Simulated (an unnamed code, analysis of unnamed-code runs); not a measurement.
# Moving an added electron between Nb sites in NbInO4 (P2/c)

Aim: the energy barrier that a trapped electron meets when it moves from one Nb atom to another one nearby in NbInO4 (P2/c). The model is a cell of 96 host atoms.

Calculated with the unnamed code; plane-wave PAW DFT, PBEsol+U; relaxation of all atoms of a supercell at fixed charge in a uniform background; PAW set soft_1.

Report form: the programs' logs are mostly left out.

## Step 1: The starting structure

The cell holds 96 atoms: 16 Nb, 16 In and 64 O. Cell: a = 9.699 Å, b = 11.593 Å, c = 10.287 Å, α = 90.0°, β = 91.0°, γ = 90.0°. It derives from NbInO4 (space group P2/c). Nearest the centre at fractional (0.500, 0.500, 0.250): O57 at 1.24 Å, O35 at 1.24 Å, Nb74 at 1.64 Å, Nb49 at 1.64 Å, O84 at 2.53 Å, O10 at 2.53 Å, O7 at 2.60 Å, O77 at 2.60 Å.

Hubbard terms: Nb d 5.0 eV. They were chosen, not fitted, to curb self-interaction in the shells named, the trial site's among them. The two sites are Nb49 and Nb74. The cell's shortest repeat is 9.7 Å.

## Step 2: The cell without the carrier

The neutral cell is relaxed first, from small random displacements, so that bond lengths and moments with the carrier can be set beside those of a relaxed cell without it.

File neutral.relax/input.yaml:

```yaml
crystal:
  lattice:
    - [9.69921358, 0.0, -0.01166243]
    - [0.0, 11.59256878, 0.0]
    - [-0.16717618, 0.0, 10.28522147]
  atoms:
    - { symbol: Nb, position: [0.0, 0.411655, 0.375] }
    - { symbol: Nb, position: [0.0, 0.088345, 0.125] }
    - { symbol: In, position: [0.25, 0.159682, 0.375] }
    - { symbol: In, position: [0.25, 0.340318, 0.125] }
[... 1 atom line left out ...]
    - { symbol: O, position: [0.370225, 0.190369, 0.049584] }
    - { symbol: O, position: [0.370225, 0.309631, 0.299584] }
    - { symbol: O, position: [0.129775, 0.309631, 0.450416] }
    - { symbol: O, position: [0.107195, 0.449031, 0.21882] }
    - { symbol: O, position: [0.392805, 0.449031, 0.03118] }
[... 7 atom lines left out ...]
    - { symbol: O, position: [0.370225, 0.190369, 0.549584] }
[... 3 atom lines left out ...]
    - { symbol: O, position: [0.392805, 0.449031, 0.53118] }
[... 4 atom lines left out ...]
    - { symbol: In, position: [0.25, 0.659682, 0.375] }
    - { symbol: In, position: [0.25, 0.840318, 0.125] }
    - { symbol: O, position: [0.129775, 0.690369, 0.200416] }
    - { symbol: O, position: [0.370225, 0.690369, 0.049584] }
    - { symbol: O, position: [0.370225, 0.809631, 0.299584] }
[... 3 atom lines left out ...]
    - { symbol: O, position: [0.392805, 0.550969, 0.28118] }
    - { symbol: O, position: [0.107195, 0.550969, 0.46882] }
[... 2 atom lines left out ...]
    - { symbol: In, position: [0.25, 0.659682, 0.875] }
[... 2 atom lines left out ...]
    - { symbol: O, position: [0.370225, 0.690369, 0.549584] }
[... 4 atom lines left out ...]
    - { symbol: O, position: [0.392805, 0.550969, 0.78118] }
    - { symbol: O, position: [0.107195, 0.550969, 0.96882] }
    - { symbol: Nb, position: [0.5, 0.411655, 0.375] }
    - { symbol: Nb, position: [0.5, 0.088345, 0.125] }
    - { symbol: In, position: [0.75, 0.159682, 0.375] }
    - { symbol: In, position: [0.75, 0.340318, 0.125] }
    - { symbol: O, position: [0.629775, 0.190369, 0.200416] }
[... 1 atom line left out ...]
    - { symbol: O, position: [0.870225, 0.309631, 0.299584] }
    - { symbol: O, position: [0.629775, 0.309631, 0.450416] }
    - { symbol: O, position: [0.607195, 0.449031, 0.21882] }
    - { symbol: O, position: [0.892805, 0.449031, 0.03118] }
[... 2 atom lines left out ...]
    - { symbol: Nb, position: [0.5, 0.411655, 0.875] }
[... 2 atom lines left out ...]
    - { symbol: In, position: [0.75, 0.340318, 0.625] }
[... 3 atom lines left out ...]
    - { symbol: O, position: [0.629775, 0.309631, 0.950416] }
[... 1 atom line left out ...]
    - { symbol: O, position: [0.892805, 0.449031, 0.53118] }
[... 2 atom lines left out ...]
    - { symbol: Nb, position: [0.5, 0.911655, 0.375] }
    - { symbol: Nb, position: [0.5, 0.588345, 0.125] }
    - { symbol: In, position: [0.75, 0.659682, 0.375] }
    - { symbol: In, position: [0.75, 0.840318, 0.125] }
    - { symbol: O, position: [0.629775, 0.690369, 0.200416] }
    - { symbol: O, position: [0.870225, 0.690369, 0.049584] }
[... 1 atom line left out ...]
    - { symbol: O, position: [0.629775, 0.809631, 0.450416] }
[... 2 atom lines left out ...]
    - { symbol: O, position: [0.892805, 0.550969, 0.28118] }
    - { symbol: O, position: [0.607195, 0.550969, 0.46882] }
[... 1 atom line left out ...]
    - { symbol: Nb, position: [0.5, 0.588345, 0.625] }
[... 5 atom lines left out ...]
    - { symbol: O, position: [0.629775, 0.809631, 0.950416] }
[... 3 atom lines left out ...]
    - { symbol: O, position: [0.607195, 0.550969, 0.96882] }
basis:
  ecutwfc: 420
  xc_grid: 2
hamiltonian:
  xc: pbesol
  hubbard:
    sites: [{ species: Nb, l: d, u_eff: 5.0 }]
    projectors: ortho-atomic
  pseudopotentials: { kind: paw, paw: { folder: soft_1 }, xc_functional: pbe }
kpoints:
  mp_grid: { grid: [1, 1, 1] }
scf:
  occupations: { method: fermi_dirac, width: 0.01 }
  max_iter: 120
  lower_state_search: "off"
output:
  forces: true
relax:
  f_tol: 0.02
  max_steps: 70
  random_displacement: { amplitude: 0.04, seed: 542 }
checkpoint:
  write: "../neutral.relax.run"
  compress: false
  write_wavefunctions: true
  write_every: 100000
```

The run is started by

```sh
> dft run input.yaml --threads 32 --pin off --max-ram 84787MiB --backend cuda --events-out ev --progress --plain --runs-dir out --max-vram 78GiB
```

Run time: 4.1 s. Hardware: 1 × NVIDIA GB200 with 32 threads of Arm Neoverse V2, shared host; peak memory 1.4 GiB; 19 s of CPU time.

The largest displacement from an ideal site is 0.014 Å.

## Step 3: The electron on the first site

The nearest neighbour or neighbours of the site start displaced and the site's starting moment is changed by the carrier's spin, since a carrier doesn't trap itself in the undistorted lattice.

File A.relax/input.yaml:

```yaml
crystal:
  lattice:
    - [9.69921358, 0.0, -0.01166243]
    - [0.0, 11.59256878, 0.0]
    - [-0.16717618, 0.0, 10.28522147]
  atoms:
    - { symbol: Nb, position: [0.000112, 0.411284, 0.37514] }
    - { symbol: Nb, position: [0.000108, 0.088916, 0.12513] }
    - { symbol: In, position: [0.25012, 0.159993, 0.375108] }
    - { symbol: In, position: [0.250119, 0.340214, 0.125145] }
[... 1 atom line left out ...]
    - { symbol: O, position: [0.369959, 0.191274, 0.048879] }
    - { symbol: O, position: [0.356074, 0.29818, 0.290815] }
    - { symbol: O, position: [0.130284, 0.308944, 0.451422] }
    - { symbol: O, position: [0.107356, 0.449697, 0.218815] }
    - { symbol: O, position: [0.39293, 0.44968, 0.031487] }
[... 7 atom lines left out ...]
    - { symbol: O, position: [0.369968, 0.191237, 0.548843] }
[... 3 atom lines left out ...]
    - { symbol: O, position: [0.382033, 0.453589, 0.547225] }
[... 4 atom lines left out ...]
    - { symbol: In, position: [0.250111, 0.659983, 0.375083] }
    - { symbol: In, position: [0.250132, 0.84024, 0.125074] }
    - { symbol: O, position: [0.130316, 0.691264, 0.20133] }
    - { symbol: O, position: [0.37, 0.691279, 0.048816] }
    - { symbol: O, position: [0.369976, 0.808921, 0.29881] }
[... 3 atom lines left out ...]
    - { symbol: O, position: [0.382862, 0.563551, 0.272793] }
    - { symbol: O, position: [0.107358, 0.550498, 0.468789] }
[... 2 atom lines left out ...]
    - { symbol: In, position: [0.250139, 0.659984, 0.87511] }
[... 2 atom lines left out ...]
    - { symbol: O, position: [0.369956, 0.691256, 0.548846] }
[... 4 atom lines left out ...]
    - { symbol: O, position: [0.392938, 0.550519, 0.781476] }
    - { symbol: O, position: [0.1074, 0.5505, 0.968786] }
    - { symbol: Nb, position: [0.500114, 0.411329, 0.375129], spin: 1.0 }
    - { symbol: Nb, position: [0.500146, 0.088912, 0.125088] }
    - { symbol: In, position: [0.750102, 0.160001, 0.375063] }
    - { symbol: In, position: [0.750136, 0.340234, 0.125095] }
    - { symbol: O, position: [0.630257, 0.191308, 0.201326] }
[... 1 atom line left out ...]
    - { symbol: O, position: [0.869945, 0.308933, 0.298835] }
    - { symbol: O, position: [0.644117, 0.298171, 0.459447] }
    - { symbol: O, position: [0.618225, 0.453609, 0.203049] }
    - { symbol: O, position: [0.892874, 0.449742, 0.031416] }
[... 2 atom lines left out ...]
    - { symbol: Nb, position: [0.500122, 0.411291, 0.875102] }
[... 2 atom lines left out ...]
    - { symbol: In, position: [0.750116, 0.340196, 0.625087] }
[... 3 atom lines left out ...]
    - { symbol: O, position: [0.630325, 0.308948, 0.951356] }
[... 1 atom line left out ...]
    - { symbol: O, position: [0.892904, 0.4497, 0.531474] }
[... 2 atom lines left out ...]
    - { symbol: Nb, position: [0.500093, 0.91129, 0.375104] }
    - { symbol: Nb, position: [0.500129, 0.588913, 0.125103] }
    - { symbol: In, position: [0.750109, 0.659995, 0.375094] }
    - { symbol: In, position: [0.750127, 0.840215, 0.125107] }
    - { symbol: O, position: [0.630324, 0.691257, 0.201335] }
    - { symbol: O, position: [0.869996, 0.691278, 0.048868] }
[... 1 atom line left out ...]
    - { symbol: O, position: [0.63029, 0.808966, 0.45137] }
[... 2 atom lines left out ...]
    - { symbol: O, position: [0.892898, 0.55051, 0.281466] }
    - { symbol: O, position: [0.617415, 0.563551, 0.477448] }
[... 1 atom line left out ...]
    - { symbol: Nb, position: [0.500136, 0.588936, 0.625122] }
[... 5 atom lines left out ...]
    - { symbol: O, position: [0.630308, 0.808935, 0.95134] }
[... 3 atom lines left out ...]
    - { symbol: O, position: [0.607368, 0.550491, 0.968769] }
total_charge: -1
basis:
  ecutwfc: 420
  xc_grid: 2
hamiltonian:
  xc: pbesol
  hubbard:
    sites: [{ species: Nb, l: d, u_eff: 5.0 }]
    projectors: ortho-atomic
  pseudopotentials: { kind: paw, paw: { folder: soft_1 }, xc_functional: pbe }
kpoints:
  mp_grid: { grid: [1, 1, 1] }
magnetization:
  spin_polarized: true
  initial_magnetization: 1
  spin_locking: { lock_magnetization: hard }
scf:
  occupations: { method: fermi_dirac, width: 0.01 }
  max_iter: 120
  lower_state_search: "off"
output:
  forces: true
relax:
  f_tol: 0.015
  max_steps: 70
  escape_saddle: false
checkpoint:
  write: "../A.relax.run"
  compress: false
  write_wavefunctions: true
  write_every: 100000
```

It took 8.6 s on 1 × NVIDIA GB200 with 32 threads; peak memory 1.9 GiB; 35 s of CPU time.

Step by step:

| step | energy less that of the first step (eV) | largest force component (eV/Å) |
| --- | --- | --- |
| 1 | 0.0000 | 2.5393 |
| 2 | -1.2384 | 0.5623 |
| 3 | -1.3475 | 0.1092 |
| 4 | -1.3535 | 0.0628 |
| 5 | -1.3555 | 0.0205 |
| 6 | -1.3557 | 0.0112 |

The atoms that moved most (Å):

```
atom      dx      dy      dz  length
 O84  -0.063  -0.140  -0.045   0.160
 O35   0.063  -0.140   0.044   0.160
 O22   0.058   0.002  -0.142   0.153
 O57  -0.058   0.002   0.141   0.153
  O7   0.069   0.056   0.077   0.118
 O56  -0.068   0.056  -0.078   0.118
 O55   0.024   0.005  -0.020   0.032
  O8  -0.024   0.004   0.020   0.031
```

The moves above count from the input, in which the site's nearest neighbours were already displaced; the distances below compare with the cell without the carrier.

Distances from Nb49 without and with the electron:

| atom | without (Å) | with (Å) |
| --- | --- | --- |
| O56 | 1.89 | 1.99 |
| O7 | 1.89 | 1.99 |
| O22 | 1.98 | 2.03 |
| O57 | 1.98 | 2.03 |
| O35 | 2.14 | 2.18 |
| O84 | 2.14 | 2.18 |

The largest changes of the moments are 0.47 μB on Nb49, -0.01 μB on O7 and -0.01 μB on O56. The largest part sits on the chosen site.

## Step 4: The electron on the second site

The same start is made on the second site, to get the end of the hop.

File B.relax/input.yaml:

```yaml
crystal:
  lattice:
    - [9.69921358, 0.0, -0.01166243]
    - [0.0, 11.59256878, 0.0]
    - [-0.16717618, 0.0, 10.28522147]
  atoms:
    - { symbol: Nb, position: [0.000112, 0.411284, 0.37514] }
    - { symbol: Nb, position: [0.000108, 0.088916, 0.12513] }
[... 4 atom lines left out ...]
    - { symbol: O, position: [0.369926, 0.308962, 0.298901] }
[... 27 atom lines left out ...]
    - { symbol: O, position: [0.382047, 0.546644, 0.297294] }
[... 13 atom lines left out ...]
    - { symbol: Nb, position: [0.500114, 0.411329, 0.375129] }
[... 7 atom lines left out ...]
    - { symbol: O, position: [0.617408, 0.436615, 0.227452] }
[... 16 atom lines left out ...]
    - { symbol: Nb, position: [0.500129, 0.588913, 0.125103], spin: 1.0 }
[... 9 atom lines left out ...]
    - { symbol: O, position: [0.607368, 0.550526, 0.468783] }
[... 11 atom lines left out ...]
    - { symbol: O, position: [0.61823, 0.546609, 0.952934] }
total_charge: -1
basis:
  ecutwfc: 420
  xc_grid: 2
hamiltonian:
  xc: pbesol
  hubbard:
    sites: [{ species: Nb, l: d, u_eff: 5.0 }]
    projectors: ortho-atomic
  pseudopotentials: { kind: paw, paw: { folder: soft_1 }, xc_functional: pbe }
kpoints:
  mp_grid: { grid: [1, 1, 1] }
magnetization:
  spin_polarized: true
  initial_magnetization: 1
  spin_locking: { lock_magnetization: hard }
scf:
  occupations: { method: fermi_dirac, width: 0.01 }
  max_iter: 120
  lower_state_search: "off"
output:
  forces: true
relax:
  f_tol: 0.015
  max_steps: 70
  escape_saddle: false
checkpoint:
  write: "../B.relax.run"
  compress: false
  write_wavefunctions: true
  write_every: 100000
```

The job ended after 9 s (1 × NVIDIA GB200 with 32 threads; peak memory 1.9 GiB; 37 s of CPU time).

Distances from Nb74 without and with the electron:

```csv
atom,without (Å),with (Å)
O30,1.89,1.99
O77,1.89,1.99
O96,1.98,2.03
O35,1.98,2.03
O10,2.14,2.18
O57,2.14,2.18
```

The largest changes of the moments are 0.47 μB on Nb74, -0.01 μB on O30 and -0.01 μB on O77. The largest part sits on the chosen site.

## Step 5: Points on the line between the two structures

All atoms move on the straight line between the two relaxed structures, 1.36 amu^1/2 Å long in mass-weighted terms. Each point starts from the state of the point before, once from either end, so that both localised states can be followed; the midpoint is also started with the carrier shared.

File A.x0500/input.yaml:

```yaml
crystal:
  lattice:
    - [9.69921358, 0.0, -0.01166243]
    - [0.0, 11.59256878, 0.0]
    - [-0.16717618, 0.0, 10.28522147]
  atoms:
    - { symbol: Nb, position: [0.000126, 0.41149, 0.375057] }
    - { symbol: Nb, position: [-0.000425, 0.088958, 0.12516] }
[... 7 atom lines left out ...]
    - { symbol: O, position: [0.391327, 0.449443, 0.029026] }
[... 24 atom lines left out ...]
    - { symbol: O, position: [0.388632, 0.549069, 0.280274] }
[... 13 atom lines left out ...]
    - { symbol: Nb, position: [0.499687, 0.412139, 0.374536], spin: 1.0 }
[... 7 atom lines left out ...]
    - { symbol: O, position: [0.611645, 0.451407, 0.219948] }
[... 16 atom lines left out ...]
    - { symbol: Nb, position: [0.500577, 0.588328, 0.125674] }
[... 9 atom lines left out ...]
    - { symbol: O, position: [0.608939, 0.551023, 0.471194] }
[... 11 atom lines left out ...]
    - { symbol: O, position: [0.609896, 0.548777, 0.967292] }
total_charge: -1
basis:
  ecutwfc: 420
  xc_grid: 2
hamiltonian:
  xc: pbesol
  hubbard:
    sites: [{ species: Nb, l: d, u_eff: 5.0 }]
    projectors: ortho-atomic
  pseudopotentials: { kind: paw, paw: { folder: soft_1 }, xc_functional: pbe }
kpoints:
  mp_grid: { grid: [1, 1, 1] }
magnetization:
  spin_polarized: true
  initial_magnetization: 1
  spin_locking: { lock_magnetization: hard }
scf:
  occupations: { method: fermi_dirac, width: 0.01 }
  max_iter: 120
  lower_state_search: "off"
output:
  forces: true
  eigenvalues: true
  eigenstates: { localisation: true }
  write_density: true
  write_potential: true
  volumetric_format: npy
checkpoint:
  read: "../A.x0375.run"
  write: "../A.x0500.run"
  compress: false
  write_wavefunctions: true
  write_every: 100000
```

Wall time 3.2 s (1 × NVIDIA GB200 with 32 threads); peak memory 1.5 GiB.

From eigenstates.tsv, first k-point; energies on the run's zero. The participation number counts the atoms that a state is spread over, of 96; bands count from 0.

| spin | band | energy (eV) | occupation | participation | largest share on | share |
| --- | --- | --- | --- | --- | --- | --- |
| down | 394 | 8.774 | 1.00 | 39.6 | O18 | 0.05 |
| down | 395 | 8.797 | 1.00 | 30.4 | O60 | 0.07 |
| down | 396 | 8.880 | 1.00 | 20.1 | O57 | 0.14 |
| down | 397 | 8.885 | 1.00 | 25.0 | O84 | 0.11 |
| down | 398 | 8.944 | 1.00 | 7.0 | O7 | 0.33 |
| down | 399 | 9.039 | 1.00 | 7.0 | O56 | 0.32 |
| down | 400 | 12.526 | 0.00 | 19.4 | Nb74 | 0.18 |
| down | 401 | 12.562 | 0.00 | 45.7 | Nb74 | 0.07 |
| down | 402 | 12.573 | 0.00 | 37.2 | Nb74 | 0.07 |
| down | 403 | 12.710 | 0.00 | 27.6 | Nb61 | 0.09 |
| down | 404 | 12.844 | 0.00 | 29.3 | Nb74 | 0.10 |
| up | 395 | 8.794 | 1.00 | 30.1 | O60 | 0.08 |
| up | 396 | 8.878 | 1.00 | 21.9 | O57 | 0.13 |
| up | 397 | 8.884 | 1.00 | 25.4 | O84 | 0.10 |
| up | 398 | 8.941 | 1.00 | 7.7 | O7 | 0.31 |
| up | 399 | 9.042 | 1.00 | 7.0 | O56 | 0.32 |
| up | 400 | 11.579 | 1.00 | 4.2 | Nb49 | 0.47 |
| up | 401 | 12.493 | 0.00 | 15.7 | Nb74 | 0.22 |
| up | 402 | 12.552 | 0.00 | 43.7 | Nb74 | 0.07 |
| up | 403 | 12.568 | 0.00 | 32.1 | Nb74 | 0.10 |
| up | 404 | 12.722 | 0.00 | 29.0 | Nb61 | 0.09 |
| up | 405 | 12.847 | 0.00 | 34.0 | Nb74 | 0.09 |

Under PBEsol+U (5 eV) at the zone centre alone, the highest filled state is spin up, spread over 4 of 96 atoms, and the lowest empty one, 0.91 eV above it, is spin up, spread over 16 of 96 atoms.

The largest moments in the atoms' spheres: Nb49 0.43, Nb74 0.01, O56 -0.01, O7 -0.01, Nb86 0.01, O35 -0.01 μB.

Free energies from the first end:

```
started from  fraction  energy (eV)  moment change on Nb49 (μB)  on Nb74 (μB)
  first site         0        0.000                        0.47          0.01
  first site     0.125        0.015                        0.46          0.01
  first site      0.25        0.058                        0.45          0.01
  first site     0.375        0.131                        0.44          0.01
  first site       0.5        0.231                        0.43          0.01
  first site     0.625        0.358                        0.42          0.02
 second site     0.875        0.015                        0.01          0.46
 second site      0.75        0.058                        0.01          0.45
 second site     0.625        0.131                        0.01          0.44
 second site       0.5        0.231                        0.01          0.43
 second site     0.375        0.358                        0.02          0.42
      shared       0.5        0.366                        0.27          0.27
 second site         1        0.000                        0.01          0.47
```

## Step 6: Summary of results

| Item | Value |
| --- | --- |
| barrier forward | 0.23 eV |
| barrier backward | 0.23 eV |
| distance of the two sites without the carrier | 3.29 Å |
| carrier at the midpoint | on one site |

**Reading.** On this line the electron must cross 0.23 eV to hop 3.29 Å; both ends have the same energy within 0.005 eV. At the midpoint the lowest state found keeps the carrier on one site, so the two localised curves cross in a cusp. This suggests weak coupling and a hop slower than the barrier alone implies, though U itself penalises the shared state. With an assumed attempt frequency of 1e13 per second the rate at 300 K would be 1e+09 per second for this barrier, if every crossing succeeded. A straight line need not be the lowest path, so the true barrier at this U can be lower, or higher if the ends can still break their symmetry. No run compares the localised electron with one spread in the band, so its binding is unknown and the barrier may exceed it. The program's search for lower electronic states was switched off in all runs, so that each state is followed; none is shown to be the lowest at its structure. No image-charge correction is applied; it nearly cancels along the line while the charge stays localised. What this leaves open: sampling at the zone centre alone can move energies of charged and open-shell states by tenths of an eV or more in cells of this size; gap and trapping depend on the U chosen (Nb d 5.0 eV); spin–orbit coupling, which can matter with heavy atoms, is left out.

[Logs are printed without paths, hosts, clocks, repeated set-up lines and the standing remarks that a program may print on its own settings, such as how far it seeks lower states.]

[Hosts, paths, dates, database ids (printed as entryN), source tags and the programs' standing remarks are cut or masked in the printed files.]
